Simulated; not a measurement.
## RbZnCl3 (model structure): what the settings do to the optical spectrum

Aim: to see which settings the spectrum of RbZnCl3 (model structure) depends on, and what each costs. The structure is a model built here, which may or may not match a known phase. It was built so: All F replaced by Cl and K replaced by Rb in the Pm-3m structure of KZnF3. The cell given below was relaxed beforehand with the program.

Main program and level: unnamed code; DFT, PBE, plane-wave PAW, default files, scalar-relativistic, independent-particle optical response without local fields.

## (1) Set-up

The structure is cubic, space group Pm-3m (No. 221). The conventional cell has a = 5.009 Å, b = 5.009 Å, c = 5.009 Å, α = 90.00°, β = 90.00°, γ = 90.00°. Nearest to Rb lie 12 Cl at 3.54 Å. Nearest to Zn lie 6 Cl at 2.50 Å. Cl has 2 Zn at 2.50 Å and 4 Rb at 3.54 Å nearest. All F replaced by Cl and K replaced by Rb in the Pm-3m structure of KZnF3. Farther neighbours and most contacts between anions are not listed.

## (2) Spectrum

The spectrum is a sum over vertical transitions between filled and empty bands at the fixed density, so many empty bands are needed.

Contents of input.yaml:

```yaml
crystal:
  lattice:
    - [5.0087695709, 0.0, 0.0]
    - [0.0, 5.0087695709, 0.0]
    - [0.0, 0.0, 5.0087695709]
  atoms:
    - { symbol: Rb, position: [0.0, 0.0, 0.0] }
    - { symbol: Zn, position: [0.5, 0.5, 0.5] }
    - { symbol: Cl, position: [0.5, 0.0, 0.5] }
    - { symbol: Cl, position: [0.0, 0.5, 0.5] }
    - { symbol: Cl, position: [0.5, 0.5, 0.0] }
kpoints:
  mp_grid: { grid: [5, 5, 5] }
scf:
  occupations: { method: fixed }
hamiltonian:
  xc: pbe
  pseudopotentials: { kind: paw }
output:
  optics:
    e_range: [0, 20]
    de: 0.05
    sigma: 0.2
    nscf_kmesh: { grid: [5, 5, 5] }
    bands: auto
```

Command:

```
> dft run input.yaml --threads 2 --pin off --max-ram 5120MiB --backend cpu --events-out ev --progress --plain --runs-dir out
```

Numbers of over 12 decimals in the logs are rounded to 6 here.

What it wrote:

```text
[...]
Crystal: 5 atoms, lattice volume = 125.659 Å³
Basis set: ecut = 420 eV, 2517 PW (Γ)
Bands: 26, of which v1, the nominal top of the filled ones, is band 21 counted from 1 (20 counted from 0)
[...]
Space group: Pm-3m (ITA 221), of the structure as read, at distance tolerance 5.0e-5 Å
k-points: 10 of 125
[...]
preconditioner: auto → Resta (q_TF=auto, 2.273 Å⁻¹)  ε∞=3.9  [insulator: Δε(μ)=1.461 eV  Ē_g=12.389 eV  n_scr=26 (ndim 8)  ℏωp=21.0 eV  f_vac=0.028  ε∞_Penn≈3.9]
[...]
SCF 1 converged in 9 iterations: F = -9831.992650 eV  dr2 = 2.13e-12
[...]
SCF converged after 9 iterations
Free energy (F): -9831.992650 eV
[...]
Fermi energy:    2.821456 eV
[...]
(head of the table of spectra)
# eps_inf(xx yy zz) = 3.886820 3.886820 3.886820
# eps_inf_bands = all
# eps_inf_summed_bands(xx yy zz) = 3.865397 3.865397 3.865397
# eps_inf_completed(xx yy zz) = 3.886820 3.886820 3.886820
# k_sum = mesh_cells
# eps2_relative_error = 0.0004
# eps_inf_relative_error = 0.0037
# f_sum_n_eff(xx yy zz) = 29.566504 29.566504 29.566504 of n_electrons = 42.000000
# f_sum_n_eff_momentum_only(xx yy zz) = 36.216901 36.216901 36.216901
# n_bands = 99
# n_bands_set_by = photon_energy
# valid_up_to_ev = 37.149727
# evaluated_top_ev = 64.600000
# all_electron_strengths = true
# band_completion = completed
# lanczos_steps = 7
# wanted_up_to_ev = 27.908000
# change_inside_cells = 0.0002 (estimated)
```

It took 47 s on 2 threads of AMD EPYC 7R43, shared host; peak memory 0.73 GiB; 90 s of CPU time.

Numbers from this step:

| Property | Result |
| --- | --- |
| electronic dielectric constant ε∞, mean over x, y and z (by symmetry where fewer were run) | 3.887 |
| absorption onset, first axis (α over 10⁴ cm⁻¹, or the direct gap if that lies higher) | 1.834 eV |
| main peak of Im epsilon, first axis | 9.324 eV |
| photocurrent from vertical transitions in a film 500 nm thick on a perfect mirror (two passes), AM1.5G, no front reflection, all carriers collected | 17.85 mA/cm² |
| least direct gap on the mesh | 1.806 eV |
| bands summed | 99 |
| spectra valid up to | 37.15 eV |
| program's estimate of the k-sum error in Im epsilon | 0.04 % |
| electrons in the f-sum | 29.57 |

Table of Im ε, any direction by photon energy; read off at these points:

| photon energy (eV) | Im ε, any direction |
| --- | --- |
| 1.00 | 0 |
| 1.50 | 0.00390 |
| 2.00 | 0.457 |
| 2.50 | 0.690 |
| 3.00 | 0.733 |
| 3.50 | 0.771 |
| 4.00 | 0.842 |
| 4.50 | 1.24 |
| 5.00 | 2.29 |
| 5.50 | 2.80 |
| 6.00 | 2.46 |
| 6.50 | 2.25 |
| 7.00 | 2.41 |
| 7.50 | 2.73 |
| 8.00 | 3.51 |
| 8.50 | 4.15 |
| 9.00 | 4.25 |
| 9.30 | 4.88 |
| 9.50 | 4.46 |
| 10.00 | 3.50 |
| 10.50 | 2.79 |
| 11.00 | 2.69 |
| 11.50 | 2.61 |
| 12.00 | 3.64 |
| 12.50 | 2.35 |
| 13.00 | 1.96 |
| 13.50 | 1.52 |
| 14.00 | 1.27 |
| 14.50 | 1.48 |
| 15.00 | 1.33 |
| 15.50 | 1.33 |
| 16.00 | 1.70 |
| 16.50 | 2.02 |
| 17.00 | 1.91 |
| 17.40 | 2.12 |
| 17.50 | 2.08 |
| 18.00 | 1.57 |
| 18.50 | 1.65 |
| 19.00 | 1.00 |
| 19.50 | 0.871 |
| 20.00 | 1.03 |

The most distinct maxima of the Im ε, any direction lie at 5.55, 9.30, 11.95 and 17.40 eV, the highest at 9.3 eV. 

## (3) Sum at the mesh points, shifted, 5×5×5

How good is the plain sum over mesh points?

input.yaml: that of step 2 with these lines changed.

```diff
@@ -23,3 +23,4 @@
     sigma: 0.2
-    nscf_kmesh: { grid: [5, 5, 5] }
+    nscf_kmesh: { grid: [5, 5, 5], shift: [0.5, 0.5, 0.5] }
+    kdotp_interpolation: "off"
     bands: auto
```

What it wrote:

```text
[...]
Crystal: 5 atoms, lattice volume = 125.659 Å³
Basis set: ecut = 420 eV, 2517 PW (Γ)
Bands: 26, of which v1, the nominal top of the filled ones, is band 21 counted from 1 (20 counted from 0)
[...]
k-points: 10 of 125
[...]
SCF 1 converged in 9 iterations: F = -9831.992650 eV  dr2 = 2.13e-12
[...]
SCF converged after 9 iterations
Free energy (F): -9831.992650 eV
[...]
Fermi energy:    2.821456 eV
[...]
(head of the table of spectra)
# eps_inf(xx yy zz) = 3.884618 3.884618 3.884618
# eps_inf_bands = all
# eps_inf_summed_bands(xx yy zz) = 3.863088 3.863088 3.863088
# eps_inf_completed(xx yy zz) = 3.884618 3.884618 3.884618
# k_sum = mesh_points (output.optics.kdotp_interpolation: off)
# eps_inf_relative_error = 0.0033
# f_sum_n_eff(xx yy zz) = 29.560227 29.560227 29.560227 of n_electrons = 42.000000
# f_sum_n_eff_momentum_only(xx yy zz) = 36.213803 36.213803 36.213803
# n_bands = 99
# n_bands_set_by = photon_energy
# valid_up_to_ev = 37.350153
# evaluated_top_ev = 64.100000
# all_electron_strengths = true
# band_completion = completed
# lanczos_steps = 7
# wanted_up_to_ev = 27.908000
```

Run time: 16 s. Hardware: 2 threads; peak memory 0.44 GiB.

Read-outs, printed or worked out from the files:

```
electronic dielectric constant ε∞, mean over x, y and z (by symmetry where fewer were run) : 3.885
least direct gap on the mesh                                                               : 2.447 eV
spectra valid up to                                                                        : 37.35 eV
electrons in the f-sum                                                                     : 29.56
```

The sum runs over mesh points 0.25 Å⁻¹ apart with no interpolation, so peaks are partly noise of the mesh and static values carry its error.

The Im ε has structure finer than the step of the table below, so its rows give means over 1 eV, whole bins alone (the curve runs from 0 to 20 eV). Peaks (eV: height): base run 5.5: 2.81, 9.3: 4.88, 11.9: 3.65, 17.4: 2.12; sum at the mesh points, shifted, 5×5×5 4.8: 2.79, 5.5: 3.59, 6.6: 3.29, 7.4: 3.74, 8.9: 5.42, 10.1: 3.70, 12.1: 3.97.

The runs together. Im ε against photon energy; means over each step:

| photon energy (eV) | base run | sum at the mesh points, shifted, 5×5×5 |
| --- | --- | --- |
| 1 | 2.0e-4 | 0 |
| 2 | 0.389 | 0.527 |
| 3 | 0.732 | 0.347 |
| 4 | 0.885 | 1.21 |
| 5 | 2.19 | 1.98 |
| 6 | 2.47 | 2.47 |
| 7 | 2.44 | 2.78 |
| 8 | 3.49 | 3.19 |
| 9 | 4.37 | 4.52 |
| 10 | 3.41 | 3.41 |
| 11 | 2.61 | 2.55 |
| 12 | 3.19 | 3.20 |
| 13 | 1.93 | 1.90 |
| 14 | 1.36 | 1.37 |
| 15 | 1.35 | 1.40 |
| 16 | 1.70 | 1.64 |
| 17 | 2.01 | 2.05 |
| 18 | 1.70 | 1.70 |
| 19 | 1.12 | 1.09 |

ε∞ hardly moves (3.887 to 3.885) and the least direct gap goes from 1.81 to 2.45 eV, in 33 % of the base run's time.

## (4) Spin-orbit coupling

Does spin-orbit coupling matter here? It needs spinor wave functions, so it costs several times more.

This step: DFT, PBE, plane-wave PAW, default files, with spin-orbit coupling, independent-particle optical response without local fields.

input.yaml, the sections that differ from step 3:

```yaml
hamiltonian:
  xc: pbe
  pseudopotentials: { kind: paw_fr }
magnetization:
  noncollinear: true
  spin_orbit: true
output:
  optics:
    e_range: [0, 15]
    de: 0.05
    sigma: 0.2
    nscf_kmesh: { grid: [5, 5, 5] }
    bands: { spectra_wanted_up_to: 15 }
# crystal, kpoints, scf: as in step 3
```

What it wrote:

```text
[...]
Crystal: 5 atoms, lattice volume = 125.659 Å³
Basis set: ecut = 420 eV, 2517 PW (Γ)
Bands: 52, of which v1, the nominal top of the filled ones, is band 42 counted from 1 (41 counted from 0)
[...]
k-points: 10 of 125
[...]
SCF 1 converged in 12 iterations: F = -9832.600480 eV  dr2 = 1.48e-12
[...]
SCF converged after 12 iterations
Magnetization: |M| = 0.0000 μB,  M = (+0.0000, +0.0000, +0.0000) μB
[...]
Free energy (F): -9832.600480 eV
[...]
Fermi energy:    2.844991 eV
[...]
(head of the table of spectra)
# eps_inf(xx yy zz) = 3.888787 3.888787 3.888787
# eps_inf_bands = all
# eps_inf_summed_bands(xx yy zz) = 3.848234 3.848234 3.848234
# eps_inf_completed(xx yy zz) = 3.888787 3.888787 3.888787
# k_sum = mesh_cells
# eps2_relative_error = 0.0005
# eps_inf_relative_error = 0.0040
# f_sum_n_eff(xx yy zz) = 27.395496 27.395496 27.395496 of n_electrons = 42.000000
# f_sum_n_eff_momentum_only(xx yy zz) = 33.758810 33.758810 33.758810
# n_bands = 122
# n_bands_set_by = photon_energy
# valid_up_to_ev = 21.578859
# evaluated_top_ev = 50.400000
# all_electron_strengths = true
# band_completion = completed
# lanczos_steps = 7
# wanted_up_to_ev = 15.000000
# change_inside_cells = 0.0001 (estimated)
```

Wall time 4.5 min (2 threads); peak memory 1.4 GiB.

This step gave:

| Property | Result |
| --- | --- |
| electronic dielectric constant ε∞, mean over x, y and z (by symmetry where fewer were run) | 3.889 |
| absorption onset, first axis (α over 10⁴ cm⁻¹, or the direct gap if that lies higher) | 1.826 eV |
| main peak of Im epsilon, first axis | 9.323 eV |
| photocurrent from vertical transitions in a film 500 nm thick on a perfect mirror (two passes), AM1.5G, no front reflection, all carriers collected | 18.57 mA/cm² |
| least direct gap on the mesh | 1.758 eV |
| bands summed | 122 |
| spectra valid up to | 21.58 eV |
| program's estimate of the k-sum error in Im epsilon | 0.05 % |
| electrons in the f-sum | 27.40 |

The runs together. The Im ε by photon energy; read off at these points:

| photon energy (eV) | base run | spin-orbit coupling |
| --- | --- | --- |
| 1.00 | 0 | 0 |
| 1.50 | 0.00390 | 0.00647 |
| 2.00 | 0.457 | 0.453 |
| 2.50 | 0.690 | 0.690 |
| 3.00 | 0.733 | 0.733 |
| 3.50 | 0.771 | 0.773 |
| 4.00 | 0.842 | 0.844 |
| 4.50 | 1.24 | 1.25 |
| 5.00 | 2.29 | 2.29 |
| 5.50 | 2.80 | 2.80 |
| 6.00 | 2.46 | 2.46 |
| 6.50 | 2.25 | 2.24 |
| 7.00 | 2.41 | 2.42 |
| 7.50 | 2.73 | 2.73 |
| 8.00 | 3.51 | 3.50 |
| 8.50 | 4.15 | 4.15 |
| 9.00 | 4.25 | 4.24 |
| 9.30 | 4.88 | 4.87 |
| 9.50 | 4.46 | 4.46 |
| 10.00 | 3.50 | 3.51 |
| 10.50 | 2.79 | 2.78 |
| 11.00 | 2.69 | 2.69 |
| 11.50 | 2.61 | 2.60 |
| 12.00 | 3.64 | 3.65 |
| 12.50 | 2.35 | 2.37 |
| 13.00 | 1.96 | 1.96 |
| 13.50 | 1.52 | 1.52 |
| 14.00 | 1.27 | 1.30 |
| 14.50 | 1.48 | 1.48 |
| 15.00 | 1.33 | 1.37 |
| 15.50 | 1.33 | - |
| 16.00 | 1.70 | - |
| 16.50 | 2.02 | - |
| 17.00 | 1.91 | - |
| 17.40 | 2.12 | - |
| 17.50 | 2.08 | - |
| 18.00 | 1.57 | - |
| 18.50 | 1.65 | - |
| 19.00 | 1.00 | - |
| 19.50 | 0.871 | - |
| 20.00 | 1.03 | - |

ε∞ stays at 3.89, the least direct gap goes from 1.81 to 1.76 eV, the onset stays at 1.83 eV and the main peak stays at 9.32 eV, at 5.7 times the base run's time.

## (5) Static response, r2SCAN

A static field by perturbation theory: the induced potential is included, and the Born charges come with it.

This step: DFT, r2SCAN, plane-wave PAW, default files, scalar-relativistic, static field response by perturbation theory with local fields.

input.yaml, the sections that differ from step 4:

```yaml
hamiltonian:
  xc: r2scan
  pseudopotentials: { kind: paw }
dielectric: {}
# crystal, kpoints, scf: as in step 4
# magnetization: removed
# output: removed
```

What it wrote:

```text
[...]
Crystal: 5 atoms, lattice volume = 125.659 Å³
Basis set: ecut = 500 eV, 3191 PW (Γ), exchange–correlation on 160×160×160 points (64 copies of the dense FFT grid, shifted against one another)
Bands: 26, of which v1, the nominal top of the filled ones, is band 21 counted from 1 (20 counted from 0)
[...]
k-points: 18 of 125 (irreducible under 8 space group operations, time reversal used)
[...]
SCF 1 converged in 9 iterations: F = -9862.773536 eV  dr2 = 3.14e-11
[...]
DFPT response loops at Γ: preconditioner auto → Resta (q_TF=auto, 2.273 Å⁻¹)  ε∞=5.3 (no band partly filled); β = 1.00, the filter's whole step (`scf.mixing.beta` (0.50) is not read by the response loops at its default; to damp them type it under 1.00, their step now; it binds the ground state too); Broyden in place of MSR1
[...]
Bands: 22, of which v1, the nominal top of the filled ones, is band 21 counted from 1 (20 counted from 0)
k-points: 10 of 216
[...]
SCF 1 converged in 4 iterations: F = -9862.748536 eV  dr2 = 7.79e-9
DFPT response loops at Γ: preconditioner auto → none (the input reference at scf.mixing.eps_inf says where Resta's filter doesn't serve); β = 0.50; Broyden in place of MSR1
SCF converged after 9 iterations
Free energy (F): -9862.773536 eV
[...]
Fermi energy:    2.427765 eV
[...]
ε∞ (high-frequency dielectric tensor):
[...]
solved inside a basis spanned on kpoints, on 6×6×6 k-points, its susceptibility summed on 10×10×10: ε∞ is read to err by 1.0e-2, Z* by 1.3e-2 e (field_mesh: kpoints solves on kpoints); Z* is corrected for what the basis lacks
```

Run time: 2.2 min. Hardware: 2 threads; peak memory 1.4 GiB.

Numbers from this step:

* electronic dielectric constant ε∞, mean over x, y and z (by symmetry where fewer were run): 3.294

ε∞ with local fields:

```
3.29 0.00 0.00
0.00 3.29 0.00
0.00 0.00 3.29
```

Diagonal elements. Born, by row:

| atom | Z*xx (e) | Z*yy (e) | Z*zz (e) |
| --- | --- | --- | --- |
| Rb1 | 1.257 | 1.257 | 1.257 |
| Zn2 | 2.846 | 2.846 | 2.846 |
| Cl3 | -0.842 | -2.419 | -0.842 |
| Cl4 | -2.419 | -0.842 | -0.842 |
| Cl5 | -0.842 | -0.842 | -2.419 |

The ε∞ with local fields is isotropic, 3.29.

## (6) Norm-conserving files

Norm-conserving potentials need a higher cutoff and treat the core region otherwise than PAW, so they check the potentials.

This step: DFT, PBE, plane waves, norm-conserving files, scalar-relativistic, independent-particle optical response without local fields.

input.yaml: that of step 5 with these lines changed.

```diff
@@ -16,4 +16,10 @@
 hamiltonian:
-  xc: r2scan
-  pseudopotentials: { kind: paw }
-dielectric: {}
+  xc: pbe
+  pseudopotentials: { kind: nc }
+output:
+  optics:
+    e_range: [0, 20]
+    de: 0.05
+    sigma: 0.2
+    nscf_kmesh: { grid: [5, 5, 5] }
+    bands: auto
```

What it wrote:

```text
[...]
Crystal: 5 atoms, lattice volume = 125.659 Å³
Basis set: ecut = 1142.878222 eV, 11067 PW (Γ)
Bands: 30, of which v1, the nominal top of the filled ones, is band 25 counted from 1 (24 counted from 0)
[...]
k-points: 10 of 125
[...]
SCF 1 converged in 8 iterations: F = -7767.971453 eV  dr2 = 9.71e-9
[...]
SCF converged after 8 iterations
Free energy (F): -7767.971453 eV
[...]
Fermi energy:    3.333083 eV
[...]
(head of the table of spectra)
# eps_inf(xx yy zz) = 3.897872 3.897872 3.897872
# eps_inf_bands = all
# eps_inf_summed_bands(xx yy zz) = 3.876530 3.876530 3.876530
# eps_inf_completed(xx yy zz) = 3.897872 3.897872 3.897872
# k_sum = mesh_cells
# eps2_relative_error = 0.0005
# eps_inf_relative_error = 0.0038
# f_sum_n_eff(xx yy zz) = 30.922304 30.922304 30.922304 of n_electrons = 50.000000
# f_sum_n_eff_momentum_only(xx yy zz) = 39.768173 39.768173 39.768173
# n_bands = 113
# n_bands_set_by = photon_energy
# valid_up_to_ev = 39.537898
# evaluated_top_ev = 167.850000
# band_completion = completed
# lanczos_steps = 10
# wanted_up_to_ev = 30.450125
# change_inside_cells = 0.0001 (estimated)
```

Wall time 1.7 min (2 threads); peak memory 1.3 GiB.

This step gave:

- electronic dielectric constant ε∞, mean over x, y and z (by symmetry where fewer were run): 3.898
- absorption onset, first axis (α over 10⁴ cm⁻¹, or the direct gap if that lies higher): 1.837 eV
- main peak of Im epsilon, first axis: 9.328 eV
- photocurrent from vertical transitions in a film 500 nm thick on a perfect mirror (two passes), AM1.5G, no front reflection, all carriers collected: 17.79 mA/cm²
- least direct gap on the mesh: 1.808 eV
- bands summed: 113
- spectra valid up to: 39.54 eV
- electrons in the f-sum: 30.92

The runs together. Im ε against photon energy; read off at these points:

| photon energy (eV) | base run | norm-conserving files |
| --- | --- | --- |
| 1.00 | 0 | 0 |
| 1.50 | 0.00390 | 0.00375 |
| 2.00 | 0.457 | 0.452 |
| 2.50 | 0.690 | 0.686 |
| 3.00 | 0.733 | 0.727 |
| 3.50 | 0.771 | 0.763 |
| 4.00 | 0.842 | 0.831 |
| 4.50 | 1.24 | 1.23 |
| 5.00 | 2.29 | 2.25 |
| 5.50 | 2.80 | 2.78 |
| 6.00 | 2.46 | 2.48 |
| 6.50 | 2.25 | 2.25 |
| 7.00 | 2.41 | 2.41 |
| 7.50 | 2.73 | 2.71 |
| 8.00 | 3.51 | 3.52 |
| 8.50 | 4.15 | 4.17 |
| 9.00 | 4.25 | 4.25 |
| 9.30 | 4.88 | 4.88 |
| 9.35 | 4.88 | 4.89 |
| 9.50 | 4.46 | 4.49 |
| 10.00 | 3.50 | 3.52 |
| 10.50 | 2.79 | 2.81 |
| 11.00 | 2.69 | 2.73 |
| 11.50 | 2.61 | 2.62 |
| 12.00 | 3.64 | 3.67 |
| 12.50 | 2.35 | 2.37 |
| 13.00 | 1.96 | 1.98 |
| 13.50 | 1.52 | 1.55 |
| 14.00 | 1.27 | 1.29 |
| 14.50 | 1.48 | 1.50 |
| 15.00 | 1.33 | 1.34 |
| 15.50 | 1.33 | 1.35 |
| 16.00 | 1.70 | 1.72 |
| 16.50 | 2.02 | 2.04 |
| 17.00 | 1.91 | 1.94 |
| 17.40 | 2.12 | 2.16 |
| 17.50 | 2.08 | 2.12 |
| 18.00 | 1.57 | 1.59 |
| 18.50 | 1.65 | 1.68 |
| 19.00 | 1.00 | 1.03 |
| 19.50 | 0.871 | 0.893 |
| 20.00 | 1.03 | 1.05 |

ε∞ goes from 3.89 to 3.90, the least direct gap stays at 1.81 eV, the onset hardly moves (1.834 to 1.837 eV) and the main peak hardly moves (9.324 to 9.328 eV), at 2.2 times the base run's time.

## (7) Runs side by side

Missteps, static runs and runs along another axis are left out of this table.

Times are for 2 threads of AMD EPYC 7R43, shared host. Results by setting:

| no. | run | least direct gap on the mesh (eV) | electronic dielectric constant ε∞, mean over x, y and z (by symmetry where fewer were run) | time | memory (GiB) |
| --- | --- | --- | --- | --- | --- |
| 1 | spectrum | 1.806 | 3.887 | 47 s | 0.73 |
| 2 | sum at the mesh points, shifted, 5×5×5 (k not converged) | 2.447 | 3.885 | 16 s | 0.44 |
| 3 | spin-orbit coupling | 1.758 | 3.889 | 4.5 min | 1.4 |
| 4 | norm-conserving files | 1.808 | 3.898 | 1.7 min | 1.3 |

## (8) Outcome

```
electronic dielectric constant ε∞, mean over x, y and z (by symmetry where fewer were run) (independent particles)                                  : 3.89
absorption onset, first axis (α over 10⁴ cm⁻¹, or the direct gap if that lies higher)                                                               : 1.83 eV
main peak of Im epsilon, first axis                                                                                                                 : 9.32 eV
photocurrent from vertical transitions in a film 500 nm thick on a perfect mirror (two passes), AM1.5G, no front reflection, all carriers collected : 17.8 mA/cm²
electronic dielectric constant ε∞, mean over x, y and z (by symmetry where fewer were run) (static response, r2SCAN)                                : 3.29
```

**Reading.** ε∞ changes by under 1 % in “norm-conserving files”, “sum at the mesh points, shifted, 5×5×5” and “spin-orbit coupling”. The absorption coefficient passes 10⁴ cm⁻¹ at 1.83 eV, inside the visible range. Across the runs of step 7 the least direct gap on the mesh runs from 1.76 eV (spin-orbit coupling) to 2.45 eV (sum at the mesh points, shifted, 5×5×5 (k not converged)), while the wall time spans a factor of 17. In the base spectrum excitons and phonon-assisted transitions are missing, and so are local fields; PBE gaps are as a rule too small, which pulls the onset down and ε∞ up. In the base run ε includes the program's bounded estimate of what the bands above those summed add.

[Logs are printed without paths, hosts, clocks, repeated set-up lines and the standing remarks that a program may print on its own settings, such as how far it seeks lower states.]

[Hosts, paths, dates, database ids (printed as entryN), source tags and the programs' standing remarks are cut or masked in the printed files.]
